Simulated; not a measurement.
## V_Ge (−1) in a 48-atom cell of ThGeO4 (I4_1/amd)

Aim: the structure, spin and electronic states of V_Ge in ThGeO4 (I4_1/amd) with charge −1. The model is a cell of 48 host atoms with 1 Ge taken out.

Program: an electronic-structure code. Level of theory: plane-wave PAW DFT, PBEsol; relaxation and single points of a defect supercell at fixed charge in a uniform background. Results are calculated unless marked as measured.

### 1. Set-up

The cell holds 47 atoms: 8 Th, 7 Ge and 32 O. Its edges and angles: a = 9.748 Å, b = 9.748 Å, c = 10.235 Å, α = 58.3°, β = 58.3°, γ = 63.3°. It derives from ThGeO4 (space group I4_1/amd). Nearest the centre at fractional (0.500, 0.500, 0.500): O29 at 1.76 Å, O33 at 1.76 Å, O46 at 1.76 Å, O18 at 1.76 Å, Th2 at 3.27 Å, Th4 at 3.27 Å, O20 at 3.62 Å, O25 at 3.62 Å. The cell carries charge −1.

Known beforehand: the electronic dielectric constant, (3.93, 3.93, 4.27), and the static one, (14.55, 14.55, 13.71), from a response run on this crystal (DFPT, PBEsol) at that run's own cell.

The cell's shortest repeat is 9.7 Å.

Spin is on, and the cell's moment is fixed at 1 μB.

### 2. Relaxation, PBEsol

Each atom starts 0.05 Å or so off its site in a random direction: a symmetric start keeps its symmetry, and would miss off-centre moves and Jahn–Teller distortions. Forces are taken at the zone centre alone. The cell holds 1 electron more than the neutral one, with a uniform background that keeps it neutral on the whole. The electron count is odd, so at least one spin is unpaired; this run locks the moment at 1 μB.

qm1_M1.relax/input.yaml reads:

```yaml
crystal:
  lattice:
    - [0.0, 7.23753662, 6.53044721]
    - [7.23753662, 0.0, 6.53044721]
    - [7.23753662, 7.23753662, 0.0]
  atoms:
    - { symbol: Th, position: [0.0, 0.0, 0.5] }
    - { symbol: Th, position: [0.25, 0.25, 0.75] }
    - { symbol: Th, position: [0.5, 0.5, 0.0] }
    - { symbol: Th, position: [0.75, 0.75, 0.25] }
    - { symbol: Th, position: [0.125, 0.625, 0.375] }
    - { symbol: Th, position: [0.375, 0.875, 0.625] }
    - { symbol: Th, position: [0.625, 0.125, 0.875] }
    - { symbol: Th, position: [0.875, 0.375, 0.125] }
    - { symbol: Ge, position: [0.125, 0.625, 0.875] }
    - { symbol: Ge, position: [0.375, 0.875, 0.125] }
    - { symbol: Ge, position: [0.625, 0.125, 0.375] }
    - { symbol: Ge, position: [0.875, 0.375, 0.625] }
    - { symbol: Ge, position: [0.0, 0.0, 0.0] }
    - { symbol: Ge, position: [0.25, 0.25, 0.25] }
    - { symbol: Ge, position: [0.75, 0.75, 0.75] }
    - { symbol: O, position: [0.00179468, 0.81917169, 0.18082831] }
    - { symbol: O, position: [0.25179468, 0.06917169, 0.43082831] }
    - { symbol: O, position: [0.50179468, 0.31917169, 0.68082831] }
    - { symbol: O, position: [0.75179468, 0.56917169, 0.93082831] }
    - { symbol: O, position: [0.12679468, 0.44417169, 0.87320532] }
    - { symbol: O, position: [0.37679468, 0.69417169, 0.12320532] }
    - { symbol: O, position: [0.62679468, 0.94417169, 0.37320532] }
    - { symbol: O, position: [0.87679468, 0.19417169, 0.62320532] }
    - { symbol: O, position: [0.19417169, 0.87679468, 0.30582831] }
    - { symbol: O, position: [0.44417169, 0.12679468, 0.55582831] }
    - { symbol: O, position: [0.69417169, 0.37679468, 0.80582831] }
    - { symbol: O, position: [0.94417169, 0.62679468, 0.05582831] }
    - { symbol: O, position: [0.06917169, 0.25179468, 0.24820532] }
    - { symbol: O, position: [0.31917169, 0.50179468, 0.49820532] }
    - { symbol: O, position: [0.56917169, 0.75179468, 0.74820532] }
    - { symbol: O, position: [0.81917169, 0.00179468, 0.99820532] }
    - { symbol: O, position: [0.24820532, 0.43082831, 0.25179468] }
    - { symbol: O, position: [0.49820532, 0.68082831, 0.50179468] }
    - { symbol: O, position: [0.74820532, 0.93082831, 0.75179468] }
    - { symbol: O, position: [0.99820532, 0.18082831, 0.00179468] }
    - { symbol: O, position: [0.12320532, 0.80582831, 0.69417169] }
    - { symbol: O, position: [0.37320532, 0.05582831, 0.94417169] }
    - { symbol: O, position: [0.62320532, 0.30582831, 0.19417169] }
    - { symbol: O, position: [0.87320532, 0.55582831, 0.44417169] }
    - { symbol: O, position: [0.05582831, 0.37320532, 0.62679468] }
    - { symbol: O, position: [0.30582831, 0.62320532, 0.87679468] }
    - { symbol: O, position: [0.55582831, 0.87320532, 0.12679468] }
    - { symbol: O, position: [0.80582831, 0.12320532, 0.37679468] }
    - { symbol: O, position: [0.18082831, 0.99820532, 0.81917169] }
    - { symbol: O, position: [0.43082831, 0.24820532, 0.06917169] }
    - { symbol: O, position: [0.68082831, 0.49820532, 0.31917169] }
    - { symbol: O, position: [0.93082831, 0.74820532, 0.56917169] }
  host:
    repeats: [1, 1, 1]
    atoms:
      - { symbol: Th, position: [0.0, 0.0, 0.5] }
      - { symbol: Th, position: [0.25, 0.25, 0.75] }
      # ... 46 more atoms of the perfect host
total_charge: -1
basis:
  ecutwfc: 420
  xc_grid: 2
hamiltonian:
  xc: pbesol
kpoints:
  mp_grid: { grid: [1, 1, 1] }
magnetization:
  spin_polarized: true
  initial_magnetization: 1
  spin_locking: { lock_magnetization: hard }
scf:
  occupations: { method: fixed }
  max_iter: 60
output:
  forces: true
  charged_corrections:
    epsilon: [3.93, 3.93, 4.27]
    static_epsilon: [14.55, 14.55, 13.71]
    defect_position: [0.5, 0.5, 0.5]
relax:
  f_tol: 0.02
  max_steps: 80
  random_displacement: { amplitude: 0.05, seed: 1968 }
checkpoint:
  write: "../qm1_M1.relax.run"
  compress: false
  write_wavefunctions: true
  write_every: 100000
```

Run with:

```console
dft run input.yaml --threads 4 --pin off --max-ram 7536MiB --backend cpu --events-out ev --progress --plain --runs-dir out
```

Numbers of over 12 decimals in the logs are rounded to 6 here.

The program printed:

```text
[... repeated set-up lines and file paths are left out, and long positions are rounded to six places ...]
Engine: dft, aarch64-unknown-linux-gnu
Pseudopotentials: kind: paw
Pseudopotential: Th, paw, valence charge 12, recommended cutoff 420 eV (normal), Th.paw
Pseudopotential: Ge, paw, valence charge 14, recommended cutoff 420 eV (normal), Ge.paw
Pseudopotential: O, paw, valence charge 6, recommended cutoff 420 eV (normal), O.paw
Functional definition: PBEsol
  exchange = pbesol_x
  correlation = pbesol_c
Crystal: 47 atoms, lattice volume = 684.155 Å³
Basis set: ecut = 420 eV, 13357 PW (Γ), exchange–correlation on 144×144×144 points (8 copies of the dense FFT grid, shifted against one another)
Bands: 241, of which v1, the nominal top of the filled ones, is band 194 counted from 1 (193 counted from 0)
Symmetry: 1 space group operations
k-points: 1
Non-local potential: Th, projectors of the file, l = 0: 3, l = 1: 2, l = 2: 2, l = 3: 3
Non-local potential: Ge, projectors of the file, l = 0: 2, l = 1: 2, l = 2: 3, l = 3: 1
Non-local potential: O, projectors of the file, l = 0: 2, l = 1: 2, l = 2: 1
PAW form: soft (Blöchl's): semilocal exchange-correlation on the pseudo side does not see the compensation charge
PAW frozen core: Th, regenerated for the run's functional, and the local potential with it (the file was generated under x = pbe(κ = 0.804, μ = 0.219515), c = pbe(β = 0.066725))
PAW frozen core: Ge, regenerated for the run's functional, and the local potential with it (the file was generated under x = pbe(κ = 0.804, μ = 0.219515), c = pbe(β = 0.066725))
PAW frozen core: O, regenerated for the run's functional, and the local potential with it (the file was generated under x = pbe(κ = 0.804, μ = 0.219515), c = pbe(β = 0.066725))
PAW one-centre angular grid: Th, 590 points (default); XC on 64 Gauss nodes
PAW one-centre angular grid: Ge, 590 points (default); XC on 64 Gauss nodes
PAW one-centre angular grid: O, 110 points (default); XC on 64 Gauss nodes
Initial density: superposition of atomic densities (chi_scale 0.1, normalization cell, long waves kept (reshape's long-wave potential 0.15 eV rms))
Starting moments: Σ|m| = 1 μB on 47 of 47 sites
Initial wavefunctions: pseudopotential atomic-orbital guess
Functional: x = pbesol(κ = 0.804, μ = 0.123457), c = pbesol(β = 0.046)
SCF iter   1: F=—  HF=-152214.201948 eV  |F-HF|=—  |Δ(HF+E_count)|=         —  Δρ=3.95e-2 (↑3.43e-2 ↓3.95e-2)  dr2=5.41e1  dr2_m=2.51e-1  M=1.000 μB ∫|m|=1.069 μB  β_m=0.30  ethr=3.10e-3  ⟨swp⟩=4.0  Hψ=1558  notcnv=0  defer=86
preconditioner: auto → Resta (q_TF=auto, 2.481 Å⁻¹)  ε∞=4.6  [insulator: Δε(μ)=0.046 eV  Ē_g=14.371 eV  n_scr=164 (ndim 8)  ℏωp=27.3 eV  f_vac=0.001  ε∞_Penn≈4.6]
spin=Collinear: Resta preconditioning applied to the charge; magnetization (m = ρ↑ − ρ↓) channel mixes plain (no charge-response kernel on spin).
SCF iter   2: F=—  HF=-152207.965653 eV  |F-HF|=—  |Δ(HF+E_count)|=    6.24e0  Δρ=3.67e-2 (↑2.92e-2 ↓3.67e-2)  dr2=4.07e1  dr2_m=5.00e-1  M=1.000 μB ∫|m|=1.094 μB  β_m=0.36  ethr=3.10e-3  ⟨swp⟩=3.0  Hψ=754  notcnv=0  defer=89
SCF iter   3: F=—  HF=-152207.646154 eV  |F-HF|=—  |Δ(HF+E_count)|=   3.19e-1  Δρ=3.21e-2 (↑2.59e-2 ↓3.21e-2)  dr2=2.68e1  dr2_m=2.64e-1  M=1.000 μB ∫|m|=1.105 μB  β_m=0.34  ethr=3.10e-3  ⟨swp⟩=3.0  Hψ=830  notcnv=0  defer=90
SCF iter   4: F=—  HF=-152204.848879 eV  |F-HF|=—  |Δ(HF+E_count)|=    2.80e0  Δρ=2.82e-2 (↑1.99e-2 ↓2.82e-2)  dr2=2.07e1  dr2_m=4.73e-1  M=1.000 μB ∫|m|=1.168 μB  β_m=0.39  ethr=3.10e-3  ⟨swp⟩=2.0  Hψ=789  notcnv=0  defer=91
SCF iter   5: F=—  HF=-152205.442083 eV  |F-HF|=—  |Δ(HF+E_count)|=   5.93e-1  Δρ=3.63e-2 (↑2.28e-2 ↓3.63e-2)  dr2=3.48e1  dr2_m=7.07e-1  M=1.000 μB ∫|m|=1.170 μB  β_m=0.30  ethr=3.10e-3  ⟨swp⟩=3.0  Hψ=646  notcnv=0  defer=91
SCF iter   6: F=—  HF=-152203.534145 eV  |F-HF|=—  |Δ(HF+E_count)|=    1.91e0  Δρ=1.83e-2 (↑1.54e-2 ↓1.83e-2)  dr2=9.61e0  dr2_m=1.88e-1  M=1.000 μB ∫|m|=1.156 μB  β_m=0.30  ethr=3.10e-3  ⟨swp⟩=2.0  Hψ=631  notcnv=0  defer=91
SCF iter   7: F=—  HF=-152203.221928 eV  |F-HF|=—  |Δ(HF+E_count)|=   3.12e-1  Δρ=1.29e-2 (↑1.04e-2 ↓1.29e-2)  dr2=2.39e0  dr2_m=1.37e-1  M=1.000 μB ∫|m|=1.424 μB  β_m=0.31  ethr=2.48e-3  ⟨swp⟩=2.0  Hψ=466  notcnv=0  defer=90
SCF iter   8: F=—  HF=-152203.125702 eV  |F-HF|=—  |Δ(HF+E_count)|=   9.62e-2  Δρ=8.94e-3 (↑8.75e-3 ↓8.94e-3)  dr2=4.96e-1  dr2_m=3.10e-1  M=1.000 μB ∫|m|=1.903 μB  β_m=0.46  ethr=6.17e-4  ⟨swp⟩=2.0  Hψ=467  notcnv=0  defer=91
SCF iter   9: F=—  HF=-152203.290957 eV  |F-HF|=—  |Δ(HF+E_count)|=   1.65e-1  Δρ=9.53e-3 (↑7.60e-3 ↓9.53e-3)  dr2=4.08e-1  dr2_m=3.05e-1  M=1.000 μB ∫|m|=2.367 μB  β_m=0.63  ethr=1.28e-4  ⟨swp⟩=2.5  Hψ=647  notcnv=0  defer=91
SCF iter  10: F=—  HF=-152203.426053 eV  |F-HF|=—  |Δ(HF+E_count)|=   1.35e-1  Δρ=5.63e-3 (↑5.63e-3 ↓4.50e-3)  dr2=1.97e-1  dr2_m=8.95e-2  M=1.000 μB ∫|m|=2.448 μB  β_m=0.74  ethr=1.05e-4  ⟨swp⟩=2.5  Hψ=657  notcnv=0  defer=91
SCF iter  11: F=—  HF=-152203.522356 eV  |F-HF|=—  |Δ(HF+E_count)|=   9.63e-2  Δρ=5.17e-3 (↑4.01e-3 ↓5.17e-3)  dr2=3.55e-1  dr2_m=2.33e-2  M=1.000 μB ∫|m|=2.661 μB  β_m=0.62  ethr=5.08e-5  ⟨swp⟩=3.5  Hψ=810  notcnv=0  defer=91
SCF iter  12: F=—  HF=-152203.491747 eV  |F-HF|=—  |Δ(HF+E_count)|=   3.06e-2  Δρ=3.29e-3 (↑2.20e-3 ↓3.29e-3)  dr2=9.50e-2  dr2_m=1.33e-2  M=1.000 μB ∫|m|=2.742 μB  β_m=0.81  ethr=5.08e-5  ⟨swp⟩=2.5  Hψ=645  notcnv=0  defer=91
SCF iter  13: F=—  HF=-152203.483328 eV  |F-HF|=—  |Δ(HF+E_count)|=   8.42e-3  Δρ=1.45e-3 (↑7.20e-4 ↓1.45e-3)  dr2=2.91e-2  dr2_m=2.70e-3  M=1.000 μB ∫|m|=2.749 μB  β_m=0.89  ethr=2.45e-5  ⟨swp⟩=2.5  Hψ=646  notcnv=0  defer=91
SCF iter  14: F=—  HF=-152203.482554 eV  |F-HF|=—  |Δ(HF+E_count)|=   7.75e-4  Δρ=1.20e-3 (↑3.49e-4 ↓1.20e-3)  dr2=1.61e-2  dr2_m=1.94e-3  M=1.000 μB ∫|m|=2.752 μB  β_m=0.88  ethr=7.52e-6  ⟨swp⟩=2.5  Hψ=473  notcnv=0  defer=91
SCF iter  15: F=—  HF=-152203.487314 eV  |F-HF|=—  |Δ(HF+E_count)|=   4.76e-3  Δρ=1.58e-3 (↑1.51e-3 ↓1.58e-3)  dr2=5.78e-2  dr2_m=4.66e-3  M=1.000 μB ∫|m|=2.713 μB  β_m=0.65  ethr=4.17e-6  ⟨swp⟩=3.0  Hψ=669  notcnv=0  defer=91  recentre
SCF iter  16: F=—  HF=-152203.483461 eV  |F-HF|=—  |Δ(HF+E_count)|=   3.85e-3  Δρ=1.21e-3 (↑5.84e-4 ↓1.21e-3)  dr2=1.97e-2  dr2_m=2.44e-3  M=1.000 μB ∫|m|=2.727 μB  β_m=0.53  ethr=4.17e-6  ⟨swp⟩=3.0  Hψ=786  notcnv=0  defer=91
SCF iter  17: F=—  HF=-152203.482644 eV  |F-HF|=—  |Δ(HF+E_count)|=   8.16e-4  Δρ=5.24e-4 (↑3.29e-4 ↓5.24e-4)  dr2=2.14e-3  dr2_m=7.51e-4  M=1.000 μB ∫|m|=2.727 μB  β_m=0.60  ethr=4.17e-6  ⟨swp⟩=2.0  Hψ=425  notcnv=0  defer=90
[...]
SCF iter   8: F=—  HF=-152205.173783 eV  |F-HF|=—  |Δ(HF+E_count)|=   2.51e-7  Δρ=7.65e-6 (↑7.65e-6 ↓6.19e-6)  dr2=4.53e-7  dr2_m=1.97e-7  M=1.000 μB ∫|m|=2.485 μB  β_m=0.47  ethr=2.92e-10  ⟨swp⟩=2.0  Hψ=697  notcnv=0  defer=80
iter 9 did not close the SCF: its close was put off for a magnetic moment that had not settled (scf_convergence_deferred on its scf_iter line)
SCF iter   9: F=-152205.173783 eV  HF=-152205.173783 eV  |F-HF|=1.98e-8  |Δ(HF+E_count)|=   1.24e-7  Δρ=4.68e-6 (↑2.82e-6 ↓4.68e-6)  dr2=9.22e-8  dr2_m=6.58e-8  M=1.000 μB ∫|m|=2.485 μB  β_m=0.61  ethr=2.58e-11  ⟨swp⟩=2.0  Hψ=1570  notcnv=0
iter 10 did not close the SCF: its close was put off for a magnetic moment that had not settled (scf_convergence_deferred on its scf_iter line)
SCF iter  10: F=-152205.173783 eV  HF=-152205.173784 eV  |F-HF|=3.18e-8  |Δ(HF+E_count)|=   6.28e-8  Δρ=2.52e-6 (↑2.52e-6 ↓2.44e-6)  dr2=5.44e-8  dr2_m=2.51e-8  M=1.000 μB ∫|m|=2.485 μB  β_m=0.63  ethr=2.38e-11  ⟨swp⟩=2.0  Hψ=1322  notcnv=0
iter 11 did not close the SCF: its close was put off for a magnetic moment that had not settled (scf_convergence_deferred on its scf_iter line)
SCF iter  11: F=-152205.173783 eV  HF=-152205.173784 eV  |F-HF|=5.60e-8  |Δ(HF+E_count)|=   2.04e-8  Δρ=2.81e-6 (↑1.13e-6 ↓2.81e-6)  dr2=7.08e-8  dr2_m=1.48e-8  M=1.000 μB ∫|m|=2.485 μB  β_m=0.66  ethr=1.41e-11  ⟨swp⟩=1.5  Hψ=1197  notcnv=0
SCF iter  12: F=—  HF=-152205.173784 eV  |F-HF|=—  |Δ(HF+E_count)|=   8.35e-9  Δρ=3.78e-6 (↑9.70e-7 ↓3.78e-6)  dr2=1.69e-7  dr2_m=2.05e-8  M=1.000 μB ∫|m|=2.485 μB  β_m=0.54  ethr=1.41e-11  ⟨swp⟩=2.0  Hψ=630  notcnv=0  defer=80
iter 13 did not close the SCF: its close was put off for a magnetic moment that had not settled (scf_convergence_deferred on its scf_iter line)
SCF iter  13: F=-152205.173784 eV  HF=-152205.173784 eV  |F-HF|=1.73e-8  |Δ(HF+E_count)|=   1.92e-9  Δρ=1.23e-6 (↑8.31e-7 ↓1.23e-6)  dr2=2.14e-8  dr2_m=3.23e-9  M=1.000 μB ∫|m|=2.485 μB  β_m=0.48  ethr=1.41e-11  ⟨swp⟩=1.5  Hψ=1052  notcnv=0
iter 14 did not close the SCF: its close was put off for a magnetic moment that had not settled (scf_convergence_deferred on its scf_iter line)
SCF iter  14: F=-152205.173784 eV  HF=-152205.173784 eV  |F-HF|=1.40e-8  |Δ(HF+E_count)|=  5.82e-10  Δρ=1.37e-6 (↑4.54e-7 ↓1.37e-6)  dr2=1.78e-8  dr2_m=3.49e-9  M=1.000 μB ∫|m|=2.485 μB  β_m=0.45  ethr=5.54e-12  ⟨swp⟩=1.0  Hψ=1046  notcnv=0
SCF iter  15: F=-152205.173784 eV  HF=-152205.173784 eV  |F-HF|=4.57e-9  |Δ(HF+E_count)|=  3.49e-10  Δρ=7.53e-7 (↑3.34e-7 ↓7.53e-7)  dr2=6.03e-9  dr2_m=9.93e-10  M=1.000 μB ∫|m|=2.485 μB  ethr=4.60e-12  ⟨swp⟩=1.0  Hψ=974  notcnv=0
SCF 9 converged in 15 iterations: F = -152205.173784 eV  dr2 = 6.03e-9
relax step   9: F+E_penalty+E_count = -152205.17378355 eV  Δ(F+E_penalty+E_count) = -2.329e-4 eV  max|allowed force component| = 1.596e-2 eV/Å  Δτ_max = 0.0029 Å  (15 SCF iters, accepted)
NSCF: frozen V_eff on 1 k-points
the band table was solved once a step of the walk had ended and its energy, with any forces and stress, was formed, with the checks that follow a solve (2274 applications of the Hamiltonian). They found nothing against the state; [...]
SCF converged after 15 iterations
Stability checked in part: among states of this total moment the steps that led to this state did not find it unstable. No probe was made; neither looks for a lower state of another moment (fixed_total_moment; see scf.lower_state_search)
Magnetization: 1.0000 μB (194.0000 up, 193.0000 down)
Absolute magnetization: 2.4994 μB (∫|ρ↑−ρ↓|, with the PAW one-centre terms)
Spin contamination: 0.7961 ħ² per cell (⟨S²⟩ above its minimum at these occupations)
Per-site moments (μB) at R_I (Å): [(-0.000233384, 0.959179), (0.00645854, 0.950554), (-0.000222657, 0.959448), [... 44 left out ...]
Free energy (F): -152205.173784 eV
Harris-Foulkes:  -152205.173784 eV  (|F-HF|=4.57e-9)
Internal energy: -152205.173784 eV  (E = F + TS)
E sigma→0 (E₀):  -152205.173784 eV
Fermi energy:    7.375998 (↑ 7.298036, ↓ 7.375998) eV
--- Per-component energies (eV) ---
  E_band       = -1582.685076
  E_kinetic    = 8214.360815
  E_local      = -35082.425145  (includes V_loc(G=0)·N_el)
  E_nonlocal   = 5813.561481
  E_hartree    = 14067.195454
  E_xc         = -5956.793253
  E_vxc        = -4882.928727  (∫ρ·V_xc dr)
  E_paw        = -113757.627921  (= ΣΔE_a)
  E_vpaw       = -3779.723032  (= ΣTr[D̂ρ^β])
  E_aug_tail   = 0.078752  (compensation charges beyond the density's cutoff)
  E_ewald      = -25512.177362
  E_core_change = 8.653395  (= ΣΔE_core)
  E_smearing   = -0.000000  (= −TS)
  E_closure    = -0.000000  (closes the sum)
  E_deformation_potential = -16.778435  (in the stress; not in F)
  Σ components = -152205.173784   (vs F -152205.173784, Δ=0.00e0)
--- Forces (eV/Å), atoms counted from 1 ---
  atom   1  Th    -0.00292565     0.00172659     0.00139515
  atom   2  Th    -0.00343031    -0.00181532    -0.00102369
  [... 1 atom left out ...]
  atom   4  Th    -0.00525765    -0.00111072     0.00564656
  [... 13 atoms left out ...]
  atom  18  O     -0.00233321    -0.00367586    -0.00193950
  [... 1 atom left out ...]
  atom  20  O      0.00140647    -0.00009231    -0.00153972
  [... 4 atoms left out ...]
  atom  25  O     -0.00201467     0.00049682    -0.00049346
  [... 3 atoms left out ...]
  atom  29  O     -0.00239219    -0.00409081    -0.00330200
  [... 3 atoms left out ...]
  atom  33  O      0.00218703    -0.00298963    -0.00325996
  [... 5 atoms left out ...]
  atom  39  O      0.00034876     0.00028146     0.00130839
  [... 2 atoms left out ...]
  atom  42  O     -0.00008596    -0.00217795     0.00005457
  [... 3 atoms left out ...]
  atom  46  O      0.01165987    -0.00112248     0.00302714
  [... 1 atom left out ...]
  max |Σ_I F_I| component: 6.17e-5 eV/Å
--- Charged-cell corrections in eV (Makov–Payne, q = -1.000 e, ε = [14.550, 14.550, 13.710]) ---
  F (periodic)     = -152205.173784  (uncorrected; the corrections below are reported, never added to it)
  E_corr1          = +0.165438  (monopole, q²α_M/2ε̄L, of the cell on which ε is isotropic)
  F Makov-Payne    = -152205.008346  (F + E_corr1; no measured alignment; for a localised charge, not one spread in a band: unchecked)
  no potential alignment in this run, which stands beside a crystal: run the host's input off dft write-host-input, and read the two finished runs by dft place-levels (neither reads a slab, a wire or a sheet, whose cell leaves a vacuum)
--- Band table (eV) ---
  k-point 0 ↑: bands = ["-29.2489", "-29.2453", "-29.1277", "-29.1233", [... 233 left out ...] "13.4564", "13.4612", "13.4661", "13.4799"]
  k-point 0 ↓: bands = ["-29.2487", "-29.2455", "-29.1016", "-29.0963", [... 233 left out ...] "13.4616", "13.4640", "13.4770", "13.4796"]
--- Relaxed structure (9 steps of the walk, 9 accepted, 0 SCFs on fresh bases) ---
  F+E_penalty+E_count = -152205.17378355 eV   max|allowed force component| = 1.596e-2 eV/Å
  atoms:
    - { symbol: Th, position: [2.5176848080294485e-5, -0.000390, 0.499946] }
    - { symbol: Th, position: [0.256977, 0.256996, 0.743192] }
    [... 1 atom left out ...]
    - { symbol: Th, position: [0.745931, 0.744983, 0.255131] }
    [... 13 atoms left out ...]
    - { symbol: O, position: [0.493805, 0.300648, 0.699560] }
    [... 1 atom left out ...]
    - { symbol: O, position: [0.124481, 0.443907, 0.875986] }
    [... 4 atoms left out ...]
    - { symbol: O, position: [0.444182, 0.124146, 0.556214] }
    [... 3 atoms left out ...]
    - { symbol: O, position: [0.300905, 0.494858, 0.505311] }
    [... 3 atoms left out ...]
    - { symbol: O, position: [0.513579, 0.696812, 0.490150] }
    [... 5 atoms left out ...]
    - { symbol: O, position: [0.876495, 0.555226, 0.444411] }
    [... 2 atoms left out ...]
    - { symbol: O, position: [0.555456, 0.876003, 0.123505] }
    [... 3 atoms left out ...]
    - { symbol: O, position: [0.700281, 0.509603, 0.303198] }
    [... 1 atom left out ...]
```

Elapsed: 2.6 min, on 4 threads of Arm Neoverse V1, shared host; peak memory 1.4 GiB.

Relaxation path:

```
step  energy less that of the first step (eV)  largest force component (eV/Å)
   1                                   0.0000                          2.2842
   2                                  -1.1576                          1.4074
   3                                  -1.5306                          0.9074
   4                                  -1.5986                          0.7012
   5                                  -1.6495                          0.2234
   6                                  -1.6813                          0.1155
   7                                  -1.6874                          0.0799
   8                                  -1.6888                          0.0270
   9                                  -1.6890                          0.0160
```

The atoms that moved most (Å, from the sites as typed, ahead of the random displacement, the mean shift of all atoms taken out):

```
atom      dx      dy      dz  length
 O33   0.032   0.024   0.204   0.208
 O46  -0.032   0.023   0.201   0.205
 O18   0.002   0.075  -0.173   0.189
 O29   0.002  -0.083  -0.165   0.185
 Th7  -0.002  -0.119  -0.042   0.126
 Th5  -0.002   0.101  -0.032   0.106
 Th2   0.002  -0.001   0.091   0.091
 Th8   0.070  -0.001   0.035   0.079
```

The largest force component ends at 0.0160 eV/Å, within the tolerance of 0.02 eV/Å. The energy fell by 1.69 eV, counted from the randomly displaced start.

Neighbours of the ideal centre at the end:

```
atom  distance (Å)
 O46         1.927
 O33         1.929
 O29         1.935
 O18         1.939
 Th2         3.174
 Th4         3.206
 O25         3.647
 O20         3.648
 O42         3.652
 O39         3.653
```

(Part 1 of 2 ends here.)

[Logs are printed without paths, hosts, clocks, repeated set-up lines and the standing remarks that a program may print on its own settings, such as how far it seeks lower states.]

[Hosts, paths, dates, database ids (printed as entryN), source tags and the programs' standing remarks are cut or masked in the printed files.]

[A defect's name tells the site on which it was built; relaxed atoms can leave that site.]

[For some hosts the program warned that the k-mesh of the response run may be too coarse for force constants and the static dielectric constant; such warnings are not shown here.]
